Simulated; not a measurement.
# ZnSnN2 (Pna2_1): how G0W0 depends on its starting point

Aim: G0W0 for ZnSnN2 (Pna2_1) on several starting functionals, at one mesh, band count and screening cutoff.

Program: an electronic-structure code. Level of theory: G0W0 on several functionals, plane waves, PAW. Results are calculated unless marked as measured.

Report form: the programs' logs are mostly left out.

In doubt: masses and optical values from hybrid runs of this build are listed as unsure (step 4), which bears on the screening that GW takes from such a start.

### Step 1. Starting point

It takes space group Pna2_1 (No. 33, orthorhombic). The conventional cell has a = 5.854 Å, b = 6.737 Å, c = 5.481 Å, α = 90.00°, β = 90.00°, γ = 90.00°. Nearest to Zn lie 4 N at 2.05 to 2.07 Å. Nearest to Sn lie 4 N at 2.06 to 2.08 Å. Nearest to N lie 2 Zn at 2.05 to 2.07 Å and 2 Sn at 2.07 to 2.08 Å. Nearest to N lie 2 Zn at 2.05 Å and 2 Sn at 2.06 to 2.07 Å. Farther neighbours and most contacts between anions are not listed.

As a file:

```
Zn Sn N
1.0
     5.85427    0.00000    0.00000
     0.00000    6.73745    0.00000
     0.00000    0.00000    5.48058
Zn Sn N
4 4 8
Direct
  0.58306 0.87495 0.99881
  0.41694 0.12505 0.49881
  0.91694 0.37495 0.49881
  0.08306 0.62505 0.99881
  0.58840 0.37506 0.99927
  0.41160 0.62494 0.49927
  0.91160 0.87506 0.49927
  0.08840 0.12494 0.99927
  0.58240 0.37437 0.37835
  0.41760 0.62563 0.87835
  0.91760 0.87437 0.87835
  0.08240 0.12563 0.37835
  0.57972 0.87579 0.37356
  0.42028 0.12421 0.87356
  0.92028 0.37579 0.87356
  0.07972 0.62421 0.37356
```

The cell and positions are those that the Materials Project relaxed with its own functionals (PBE, PBE+U or r2SCAN), kept fixed.

### Step 2. G0W0 on LDA

G0W0 replaces the xc potential by the self-energy, built once from these orbitals. Only a window of levels is corrected, while the sums run over the empty bands that the input names. This step takes PAW set soft_1 files.

This step: G0W0 on LDA, plane waves, PAW; PAW set soft_1.

The input, input.yaml:

```yaml
crystal:
  lattice:
    - [5.8542731, 0.0, 0.0]
    - [0.0, 6.7374542, 0.0]
    - [0.0, 0.0, 5.48058331]
  atoms:
    - { symbol: Zn, position: [0.58306262, 0.87494525, 0.99881237] }
    - { symbol: Zn, position: [0.41693738, 0.12505475, 0.49881237] }
    - { symbol: Zn, position: [0.91693738, 0.37494525, 0.49881237] }
    - { symbol: Zn, position: [0.08306262, 0.62505475, 0.99881237] }
    - { symbol: Sn, position: [0.58840042, 0.37506264, 0.9992746] }
    - { symbol: Sn, position: [0.41159958, 0.62493736, 0.4992746] }
    - { symbol: Sn, position: [0.91159958, 0.87506264, 0.4992746] }
    - { symbol: Sn, position: [0.08840042, 0.12493736, 0.9992746] }
    - { symbol: "N", position: [0.58239595, 0.37436694, 0.37835473] }
    - { symbol: "N", position: [0.41760405, 0.62563306, 0.87835473] }
    - { symbol: "N", position: [0.91760405, 0.87436694, 0.87835473] }
    - { symbol: "N", position: [0.08239595, 0.12563306, 0.37835473] }
    - { symbol: "N", position: [0.57971582, 0.87578583, 0.37355931] }
    - { symbol: "N", position: [0.42028418, 0.12421417, 0.87355931] }
    - { symbol: "N", position: [0.92028418, 0.37578583, 0.87355931] }
    - { symbol: "N", position: [0.07971582, 0.62421417, 0.37355931] }
kpoints:
  mp_grid: { grid: [2, 2, 4] }
hamiltonian:
  xc: lda
  pseudopotentials: { kind: paw, paw: { folder: soft_1 }, xc_functional: pbe }
scf:
  occupations: { method: fixed }
gw:
  n_empty_bands: 505
  ecut_chi: 102
  qp_bands: [v4, c4]
  qp_kpoints: band_edges
  screening: { model: contour_deformation }
```

Launch:

```sh
$ dft run input.yaml --threads 2 --pin off --max-ram 92160MiB --backend cuda --events-out ev --progress --plain --runs-dir out --devices 1 --max-vram 13GiB
```

Run time: 39 s. Hardware: 1 × NVIDIA H100 80GB HBM3 (shared by 6 runs) with 2 threads of AMD EPYC 7R13 (Zen 3), shared host; peak memory 2.3 GiB.

This step gave:

| Property | Result |
| --- | --- |
| bands summed | 577 |
| RPA ε∞ on this mesh (eigenvalues) | 324.2, 485.0, 825.9 |
| plane waves in the screening matrix | 511 |
| q-points in the mesh | 16 |
| G0W0 gap on the mesh | 0.7904 eV |
| k of the valence top | 0, 0, 0 |
| k of the conduction bottom | 0, 0, 0 |
| starting gap on the mesh | 0.1781 eV |
| Z at the valence top | 0.7089 |
| Z at the conduction bottom | 0.7461 |
| least direct G0W0 gap on the computed points | 0.7904 eV |

The gap on the mesh goes from 0.18 eV to 0.79 eV, a correction of +0.61 eV. Between the two edge states, bare exchange in place of the xc potential would open the gap by 7.44 eV, and correlation takes back 6.83 eV.

### Step 3. G0W0 on PBE

The same correction from a different start measures what one shot leaves open.

This step: G0W0 on PBE, plane waves, PAW; PAW set soft_1.

input.yaml: that of step 2 with these lines changed.

```diff
@@ -25,4 +25,4 @@
 hamiltonian:
-  xc: lda
-  pseudopotentials: { kind: paw, paw: { folder: soft_1 }, xc_functional: pbe }
+  xc: pbe
+  pseudopotentials: { kind: paw, paw: { folder: soft_1 } }
 scf:
```

Elapsed: 33 s, on 1 × NVIDIA H100 80GB HBM3 (shared by 6 runs) with 2 threads; peak memory 2.3 GiB.

This step gave:

| Quantity | Value |
| --- | --- |
| bands summed | 577 |
| RPA ε∞ on this mesh (eigenvalues) | 278.6, 393.0, 634.9 |
| plane waves in the screening matrix | 511 |
| q-points in the mesh | 16 |
| G0W0 gap on the mesh | 0.7429 eV |
| k of the valence top | 0, 0, 0 |
| k of the conduction bottom | 0, 0, 0 |
| starting gap on the mesh | 0.1962 eV |
| Z at the valence top | 0.7077 |
| Z at the conduction bottom | 0.7457 |
| least direct G0W0 gap on the computed points | 0.7429 eV |

Against the run with 2×2×4 mesh, 505 empty bands, screening to 102 eV, PAW set soft_1 files on LDA, the gap moves by −0.05 eV.

### Step 4. G0W0 on HSE06

This step: G0W0 on HSE06, plane waves, PAW; PAW set soft_1.

input.yaml: that of step 3 with these lines changed.

```diff
@@ -25,3 +25,3 @@
 hamiltonian:
-  xc: pbe
+  xc: hse06
   pseudopotentials: { kind: paw, paw: { folder: soft_1 } }
```

The job ended after 1.8 min (1 × NVIDIA H100 80GB HBM3 (shared by 6 runs) with 2 threads; peak memory 2.9 GiB).

Numbers from this step:

```
bands summed                                 : 577
RPA ε∞ on this mesh (eigenvalues)            : 8.067, 8.226, 8.432
plane waves in the screening matrix          : 511
G0W0 gap on the mesh                         : 1.405 eV
k of the valence top                         : 0, 0, 0
k of the conduction bottom                   : 0, 0, 0
starting gap on the mesh                     : 1.336 eV
least direct G0W0 gap on the computed points : 1.405 eV
```

Against the run with 2×2×4 mesh, 505 empty bands, screening to 102 eV, PAW set soft_1 files on PBE, the gap moves by +0.66 eV, while the start moved by +1.14 eV.

### Step 5. Side by side

All on the 2×2×4 mesh with 505 empty bands and screening to 102 eV. Times are wall times on 1 × NVIDIA H100 80GB HBM3 (shared by 6 runs) with 2 threads of AMD EPYC 7R13 (Zen 3), shared host, good to a factor of about two.

| start | starting gap (eV) | shift (eV) | G0W0 gap (eV) | RPA ε∞ (harmonic mean) | Z (valence, conduction) | time |
| --- | --- | --- | --- | --- | --- | --- |
| LDA | 0.18 | +0.61 | 0.79 | 471.93 | 0.71, 0.75 | 39 s |
| PBE | 0.20 | +0.55 | 0.74 | 389.14 | 0.71, 0.75 | 33 s |
| HSE06 | 1.34 | +0.07 | 1.40 | 8.24 | 0.76, 0.79 | 1.8 min |

The parts of the quasiparticle energy at the two band edges (eV; QP = start + Σx + Σc − Vxc):

| run | edge | start | Σx | Σc | Vxc | Z | QP |
| --- | --- | --- | --- | --- | --- | --- | --- |
| LDA | valence top | 9.44 | -25.61 | 3.59 | -21.92 | 0.71 | 9.35 |
| LDA | conduction bottom | 9.62 | -11.99 | -3.24 | -15.75 | 0.75 | 10.14 |
| PBE | valence top | 9.82 | -25.76 | 3.71 | -21.81 | 0.71 | 9.58 |
| PBE | conduction bottom | 10.02 | -11.86 | -3.16 | -15.32 | 0.75 | 10.32 |
| HSE06 | valence top | 8.99 | -24.83 | 3.23 | -21.84 | 0.76 | 9.22 |
| HSE06 | conduction bottom | 10.32 | -10.93 | -3.30 | -14.54 | 0.79 | 10.62 |

For a hybrid start, Vxc holds its share of exact exchange.

### Step 6. Summary of results

* G0W0@LDA: 0.79 eV (start 0.18 eV)
* G0W0@PBE: 0.74 eV (start 0.20 eV)
* G0W0@HSE06: 1.40 eV (start 1.34 eV)
* known limits: not at the basis limit; screening runs away on this mesh; d shell near the gap, gap tends to lie low; no spin-orbit coupling; coarse k mesh

The starting gaps span 1.16 eV and the G0W0 gaps 0.66 eV. Between LDA and HSE06, 0.61 eV of the 1.16 eV survives, 53 %. The smallest correction, +0.07 eV, is on HSE06, the start nearest to reproducing itself. Bands and cutoff are finite, so the gap is not at the basis limit. The miss can reach some tenths of an eV and take either sign; the mesh is an error of its own. The 2×2×4 mesh is coarse for this cell (its supercell is 12 Å along the shortest edge). The RPA ε∞ on it, from the LDA start, is 324.23, 485.02 and 825.90; such meshes misread the long-range screening, most where the gap is narrow. For the LDA and PBE start: On this mesh the RPA ε∞ passes 90, more than nearly any semiconductor shows; a coarse mesh does this where one point with a narrow direct gap carries much weight. The screening is then too strong, and the G0W0 gap should not be taken as the material's. A d shell, filled or nearly so, lies near the gap. One-shot GW converges very slowly in bands there, not always from below, and on a semilocal start the gap tends to come out low; starts rich in exact exchange can overshoot instead. The many-body steps are scalar-relativistic: spin-orbit coupling is not in them.

[Paths, hosts, dates, memory and timing lines, banners, echoed tables and standing remarks are left out of the program output.]

[Logs are printed without paths, hosts, clocks, repeated set-up lines and the standing remarks that a program may print on its own settings, such as how far it seeks lower states.]

[Runs of the session that timed out or met a known fault of the program may be left out.]

[Cells called generated may have been cut or substituted from an entry of the Crystallography Open Database or the Materials Project.]

[Hosts, paths, dates, database ids (printed as entryN), source tags and the programs' standing remarks are cut or masked in the printed files.]
